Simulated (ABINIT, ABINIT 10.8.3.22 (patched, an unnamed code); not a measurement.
# A GW run on CsH (Pm-3m) in ABINIT, with inputs changed

A base run on CsH (Pm-3m), then changed inputs.

Calculated with ABINIT 10.8.3.22 (patched build); LDA and many-body steps on it, plane waves.

### 1. Set-up

The structure is cubic, space group Pm-3m (No. 221). The conventional cell has a = 3.818 Å, b = 3.818 Å, c = 3.818 Å, α = 90.00°, β = 90.00°, γ = 90.00°. Cs has 8 H at 3.31 Å nearest. Nearest to H lie 8 Cs at 3.31 Å. Farther neighbours are not listed.

The cell and positions are those that the Materials Project relaxed with its own functionals (PBE, PBE+U or r2SCAN), kept fixed. Spin-orbit coupling is left out unless a step names it.

### 2. Screening, 4×4×4 mesh, 41 bands, screening to 114.3 eV

This step: ABINIT 10.8.3.22 (patched build); RPA screening on LDA, plane waves, norm-conserving pseudopotentials.

The RPA dielectric matrix is built and inverted for each q.

The input, run.abi:

```
acell 3*1.0 Angstrom
rprim 
  3.818408540000 0.000000000000 0.000000000000
  0.000000000000 3.818408540000 0.000000000000
  0.000000000000 0.000000000000 3.818408540000
ntypat 2
znucl 55 1
natom 2
typat 1 2
xred 
  0.000000000000 0.000000000000 0.000000000000
  0.500000000000 0.500000000000 0.500000000000
pp_dirpath "pseudos"
pseudos "Cs.upf, H.upf"
ecut 31
ngkpt 4 4 4
nshiftk 1
shiftk 0 0 0
kptopt 1
chksymbreak 0
istwfk *1
occopt 1
irdwfk 1
optdriver 3
nband 41
ecuteps 4.2
inclvkb 2
awtr 1
symchi 1
indata_prefix "in"
outdata_prefix "out"
tmpdata_prefix "tmp"
```

Launch:

```console
abinit run.abi > log
```

Log:

```text
.Version 10.8.3.22 of ABINIT. v10.8.2 released Aug 2026.

 Symmetries : space group Pm -3 m (#221); Bravais cP (primitive cubic)
[... echo of the input left out ...]
== DATASET  1 ==================================================================
-   mpi_nproc: 1, omp_nthreads: -1 (-1 if OMP is not activated)

--- !DatasetInfo
iteration_state: {dtset: 1, }
dimensions: {natom: 2, nkpt: 10, mband: 41, nsppol: 1, nspinor: 1, nspden: 1, mpw: 3136, }
cutoff_energies: {ecut:  31.0, pawecutdg:  -1.0, }
electrons: {nelect:   1.00000000E+01, charge:   0.00000000E+00, occopt:   1.00000000E+00, tsmear:   1.00000000E-02, }

 SCREENING: Calculation of the susceptibility and dielectric matrices

 Based on a program developped by R.W. Godby, V. Olevano, G. Onida, and L. Reining.
 Incorporated in ABINIT by V. Olevano, G.-M. Rignanese, and M. Torrent.
.Using double precision arithmetic ; gwpc =  8

[... cell and pseudopotentials left out ...]
--------------------------------------------------------------------------------

 ==== K-mesh for the wavefunctions ====
 Number of points in the irreducible wedge :    10
[... list of points left out ...]
 Together with 48 symmetry operations and time-reversal symmetry
 yields    64 points in the full Brillouin Zone.

 ==== Q-mesh for the screening function ====
 Number of points in the irreducible wedge :    10
[... list of points left out ...]
 Together with 48 symmetry operations and time-reversal symmetry
 yields    64 points in the full Brillouin Zone.

 setmesh: FFT mesh size selected  =    25x   25x   25
          total number of points  =        15625

 vcoul_init : cutoff-mode = AUXILIARY_FUNCTION
 q-points for optical limit:   1
     1)      0.000010    0.000020    0.000030

- screening: taking advantage of time-reversal symmetry
- Maximum band index for partially occupied states nbvw = 5
- Remaining bands to be divided among processors   nbcw = 36
- Number of bands treated by each node ~36

 Number of electrons calculated from density =   10.0000; Expected =   10.0000
 average of density, n =  0.026617
 r_s =    2.0777
 omega_plasma =   15.7374 [eV]

 calculating chi0 at frequencies [eV] :
  1    0.000000E+00    0.000000E+00
  2    0.000000E+00    1.573743E+01

--------------------------------------------------------------------------------
  q-point number  1        q = ( 0.000000, 0.000000, 0.000000) [r.l.u.]
--------------------------------------------------------------------------------
[... chi0 elements left out ...]
 For q-point:  0.000010 0.000020 0.000030
  dielectric constant =   3.8327
  dielectric constant without local fields =   4.3566

  Average fulfillment of the sum rule on Im[epsilon] for q-point    1 :     68.06  [%]
[... wings left out ...]
  q-point number  2        q = ( 0.250000, 0.000000, 0.000000) [r.l.u.]
--------------------------------------------------------------------------------
[... chi0 elements left out ...]
  Average fulfillment of the sum rule on Im[epsilon] for q-point    2 :     94.16  [%]

 [... 8 further q-points ...]
```

Wall time 15 s (1 MPI rank of Arm Neoverse V1, shared host); peak memory 0.19 GiB.

This step gave:

| Quantity | Value |
| --- | --- |
| ε∞ with local fields, on this mesh, along the program's q direction | 3.833 |
| the same without local fields | 4.357 |
| plasma frequency | 15.74 eV |
| plane waves in the screening matrix | 171 |

Local fields lower ε∞ by 12 %. On a Γ-centred mesh this coarse the value itself is usually too large, while a short band sum pulls it down.

### 3. Base

The self-energy is evaluated for the states that the input lists, and the levels follow from it, in one-shot runs by the linearised quasiparticle equation.

This step: G0W0 on LDA, plane waves, norm-conserving pseudopotentials.

Edit run.abi of step 2 so:

```diff
@@ -23,8 +23,19 @@
 irdwfk 1
-optdriver 3
+optdriver 4
 nband 41
+gwcalctyp 0
+ecutsigx 31
+symsigma 1
+nkptgw 3
+kptgw 
+  0.5000000000 0.5000000000 0.5000000000
+  0.5000000000 0.0000000000 0.0000000000
+  0.0000000000 0.0000000000 0.0000000000
+bdgw 
+  2 8
+  3 7
+  2 7
 ecuteps 4.2
-inclvkb 2
-awtr 1
-symchi 1
+irdscr 1
+ppmodel 1
 indata_prefix "in"
```

Launch:

```console
abinit run.abi > log
```

Log:

```text
.Version 10.8.3.22 of ABINIT. v10.8.2 released Aug 2026.

 Symmetries : space group Pm -3 m (#221); Bravais cP (primitive cubic)
[... echo of the input left out ...]
== DATASET  1 ==================================================================
-   mpi_nproc: 1, omp_nthreads: -1 (-1 if OMP is not activated)

--- !DatasetInfo
iteration_state: {dtset: 1, }
dimensions: {natom: 2, nkpt: 10, mband: 41, nsppol: 1, nspinor: 1, nspden: 1, mpw: 3136, }
cutoff_energies: {ecut:  31.0, pawecutdg:  -1.0, }
electrons: {nelect:   1.00000000E+01, charge:   0.00000000E+00, occopt:   1.00000000E+00, tsmear:   1.00000000E-02, }

 SIGMA: Calculation of the GW corrections

 Based on a program developped by R.W. Godby, V. Olevano, G. Onida, and L. Reining.
 Incorporated in ABINIT by V. Olevano, G.-M. Rignanese, and M. Torrent.
.Using double precision arithmetic ; gwpc =  8

[... cell and pseudopotentials left out ...]
--------------------------------------------------------------------------------

 ==== K-mesh for the wavefunctions ====
 Number of points in the irreducible wedge :    10
[... list of points left out ...]
 Together with 48 symmetry operations and time-reversal symmetry
 yields    64 points in the full Brillouin Zone.

 ==== Q-mesh for screening function ====
 Number of points in the irreducible wedge :    10
[... list of points left out ...]
 Together with 48 symmetry operations and time-reversal symmetry
 yields    64 points in the full Brillouin Zone.

 vcoul_init : cutoff-mode = AUXILIARY_FUNCTION
 q-points for optical limit:   1
     1)      0.000010    0.000020    0.000030
 setmesh: FFT mesh size selected  =    40x   40x   40
          total number of points  =        64000

 Number of electrons calculated from density =   10.0000; Expected =   10.0000
 average of density, n =  0.026617
 r_s =    2.0777
 omega_plasma =   15.7374 [eV]

 === KS Band Gaps ===
  >>>> For spin  1
   Minimum direct gap =   2.4881 [eV], located at k-point      :   0.5000  0.5000  0.5000
   Fundamental gap    =   2.2974 [eV], Top of valence bands at :   0.5000  0.5000  0.5000
                                       Bottom of conduction at :   0.5000  0.0000  0.0000
 SIGMA fundamental parameters:
 PLASMON POLE MODEL  1
 number of plane-waves for SigmaX                 3071
 number of plane-waves for SigmaC and W            171
 number of plane-waves for wavefunctions          3071
 number of bands                                    41
 number of independent spin polarizations            1
 number of spinorial components                      1
 number of k-points in IBZ                          10
 number of q-points in IBZ                          10
 number of symmetry operations                      48
 number of k-points in BZ                           64
 number of q-points in BZ                           64
 number of frequencies for dSigma/dE                 9
 frequency step for dSigma/dE [eV]                0.25
 number of omega for Sigma on real axis              0
 max omega for Sigma on real axis  [eV]           0.00
 zcut for avoiding poles [eV]                     0.10

 EPSILON^-1 parameters (SCR file):
 dimension of the eps^-1 matrix on file            171
 dimension of the eps^-1 matrix used               171
 number of plane-waves for wavefunctions          3071
 number of bands                                    41
 number of q-points in IBZ                          10
 number of frequencies                               2
 number of real frequencies                          1
 number of imag frequencies                          1

 matrix elements of self-energy operator (all in [eV])

 Perturbative Calculation

--- !SelfEnergy_ee
iteration_state: {dtset: 1, }
kpoint     : [   0.500,    0.500,    0.500, ]
spin       : 1
KS_gap     :    2.488
QP_gap     :    4.402
Delta_QP_KS:    1.913
data: !SigmaeeData |
     Band     E0 <VxcDFT>   SigX SigC(E0)      Z dSigC/dE  Sig(E)    E-E0       E
        2  -6.265 -12.525 -17.202   2.925   0.773  -0.293 -13.880  -1.355  -7.620
        3  -6.265 -12.525 -17.202   2.925   0.773  -0.293 -13.880  -1.355  -7.620
        4  -6.265 -12.525 -17.202   2.925   0.773  -0.293 -13.880  -1.355  -7.620
        5   2.652  -9.762 -12.821   1.793   0.772  -0.295 -10.740  -0.977   1.675
        6   5.141  -7.818  -3.689  -2.994   0.825  -0.213  -6.882   0.936   6.077
        7   5.141  -7.818  -3.689  -2.994   0.825  -0.213  -6.882   0.936   6.077
[...]
--- !SelfEnergy_ee
iteration_state: {dtset: 1, }
kpoint     : [   0.500,    0.000,    0.000, ]
spin       : 1
KS_gap     :    2.559
QP_gap     :    4.563
Delta_QP_KS:    2.004
data: !SigmaeeData |
     Band     E0 <VxcDFT>   SigX SigC(E0)      Z dSigC/dE  Sig(E)    E-E0       E
[...]
--- !SelfEnergy_ee
iteration_state: {dtset: 1, }
kpoint     : [   0.000,    0.000,    0.000, ]
spin       : 1
KS_gap     :    5.220
QP_gap     :    7.454
Delta_QP_KS:    2.234
data: !SigmaeeData |
     Band     E0 <VxcDFT>   SigX SigC(E0)      Z dSigC/dE  Sig(E)    E-E0       E
[...]
5   0.539  -8.712 -12.293   2.192   0.765  -0.306  -9.775  -1.063  -0.524
        6   5.759  -8.498  -3.789  -3.280   0.820  -0.220  -7.327   1.171   6.930
        7   5.759  -8.498  -3.789  -3.280   0.820  -0.220  -7.327   1.171   6.930

== END DATASET(S) ==============================================================
================================================================================

 -outvars: echo values of variables after computation  --------
           etotal      0.0000000000E+00
            nband          41
             nkpt          10
          spgroup         221
 [... the other variables as echoed above ...]

 Calculation completed.
```

It took 16 s on 1 MPI rank; peak memory 0.21 GiB.

Numbers from this step:

```
G0W0 gap on the points computed              : 4.261 eV
starting gap on the mesh                     : 2.297 eV
k of the valence top                         : 0.5, 0.5, 0.5
k of the conduction bottom                   : 0.5, 0, 0
Z at the valence top                         : 0.772
Z at the conduction bottom                   : 0.827
least direct G0W0 gap on the computed points : 4.402 eV
```

The gap on the mesh goes from 2.30 eV to 4.26 eV, a correction of +1.96 eV.

### 4. A keyword of another program

Edit run.abi of step 3 so:

```diff
@@ -40,2 +40,3 @@
 ppmodel 1
+ENCUTGW 100
 indata_prefix "in"
```

Launch:

```console
abinit run.abi > log
```

Log:

```text
.Version 10.8.3.22 of ABINIT. v10.8.2 released Aug 2026.

 Symmetries : space group Pm -3 m (#221); Bravais cP (primitive cubic)
================================================================================
 Values of the parameters that define the memory need of the present run
     intxc =       0    ionmov =       0      iscf =       7    lmnmax =       8
     lnmax =       8     mgfft =      40  mpssoang =       4    mqgrid =    3001
     natom =       2  nloc_mem =       1    nspden =       1   nspinor =       1
    nsppol =       1      nsym =      48    n1xccc =    2501    ntypat =       2
    occopt =       1   xclevel =       1
-    mband =          41        mffmem =           1         mkmem =          10
       mpw =        3136          nfft =       64000          nkpt =          10
================================================================================
  Rough estimation (10% accuracy) of disk space for files :
================================================================================

--------------------------------------------------------------------------------
------------- Echo of variables that govern the present computation ------------
--------------------------------------------------------------------------------
 -outvars: echo values of preprocessed input variables --------
            acell      1.8897261259E+00  1.8897261259E+00  1.8897261259E+00 Bohr

             bdgw           2       8       3       7       2       7
      chksymbreak           0
             ecut      3.10000000E+01 Hartree
          ecuteps      4.20000000E+00 Hartree
         ecutsigx      3.10000000E+01 Hartree
          ecutwfn      3.10000000E+01 Hartree
-          fftalg         112
           irdscr           1
           irdwfk           1

[...]
kptrlatt        4    0    0      0    4    0      0    0    4
          kptrlen      2.88629855E+01
P           mkmem          10
            natom           2
            nband          41
            ngfft          40      40      40
             nkpt          10
           nkptgw           3
           npweps         171
          npwsigx        3071
           npwwfn        3071
             nsym          48
           ntypat           2
              occ      2.000000  2.000000  2.000000  2.000000  2.000000  0.000000
                       0.000000  0.000000  0.000000  0.000000  0.000000  0.000000
                       0.000000  0.000000  0.000000  0.000000  0.000000  0.000000
                       0.000000  0.000000  0.000000  0.000000  0.000000  0.000000
                       0.000000  0.000000  0.000000  0.000000  0.000000  0.000000
                       0.000000  0.000000  0.000000  0.000000  0.000000  0.000000
                       0.000000  0.000000  0.000000  0.000000  0.000000
        optdriver           4
            rprim      3.8184085400E+00  0.0000000000E+00  0.0000000000E+00
[...]
0.0000000000E+00  0.0000000000E+00  3.8184085400E+00
          spgroup         221

             xred      0.0000000000E+00  0.0000000000E+00  0.0000000000E+00
                       5.0000000000E-01  5.0000000000E-01  5.0000000000E-01
            znucl       55.00000    1.00000

================================================================================

 chkinp: Checking input parameters for consistency.

--- !ERROR
message: |
    Found token: `ENCUTGW` in the input file.
    This name is not one of the registered input variable names (see
    Action: check your input file. Perhaps you mistyped the input variable,
    or specified "img", although this was not permitted for this input variable.

--- from the log ---
Found token: `ENCUTGW` in the input file.
    This name is not one of the registered input variable names (see
    Action: check your input file. Perhaps you mistyped the input variable,
    or specified "img", although this was not permitted for this input variable.
```

It took 0.22 s on 1 MPI rank; peak memory 0.05 GiB.

The run stopped with an error after 0.22 s.

The program's words: Found token: `ENCUTGW` in the input file. This name is not one of the registered input variable names (see Action: check your input file. Perhaps you mistyped the input variable, or specified "img", although this was not permitted for this input variable.

The fault put into this input: a keyword of another program.

### 5. Side by side

Times are wall times on 1 MPI rank of Arm Neoverse V1, shared host, good to a factor of about two. A run's time includes the screening step that it read.

```csv
run,mesh,bands,screening cutoff (eV),DFT gap (eV),gap on the mesh (eV),direct (eV),ε∞ used,time
base,4×4×4,41,114.3,2.297,4.261,4.402,3.83,32 s
```

### 6. Summary of results

| Quantity | Value |
| --- | --- |
| base | 4.261 eV |
| known limits | not at the basis limit; no spin-orbit coupling; coarse k mesh |

**Reading.** Bands and cutoff are finite, so the gap is not at the basis limit. The miss can reach some tenths of an eV and take either sign; the mesh is an error of its own. In the G0W0 run levels were corrected at 3 k points alone, so a gap called «on the mesh» is the least over those, and an edge elsewhere would be missed. The 4×4×4 mesh is coarse for this cell, which bears on the long-range parts of exchange and screening. The many-body steps are scalar-relativistic: spin-orbit coupling is not in them.

[Paths, hosts, dates, memory and timing lines, banners, echoed tables and standing remarks are left out of the program output.]

[Logs are printed without paths, hosts, clocks, repeated set-up lines and the standing remarks that a program may print on its own settings, such as how far it seeks lower states.]

[Runs of the session that timed out or met a known fault of the program may be left out.]

[Hosts, paths, dates, database ids (printed as entryN), source tags and the programs' standing remarks are cut or masked in the printed files.]

[G0W0 gaps are taken among the corrected bands and points alone; a level outside them can change the order at an edge.]

[Where the unnamed code stands beside ABINIT at settings called matched, ABINIT's density can come from a denser mesh and the files from another edition; pairs whose starting gaps differed by over 0.03 eV were left out, so agreement reads better than it is.]
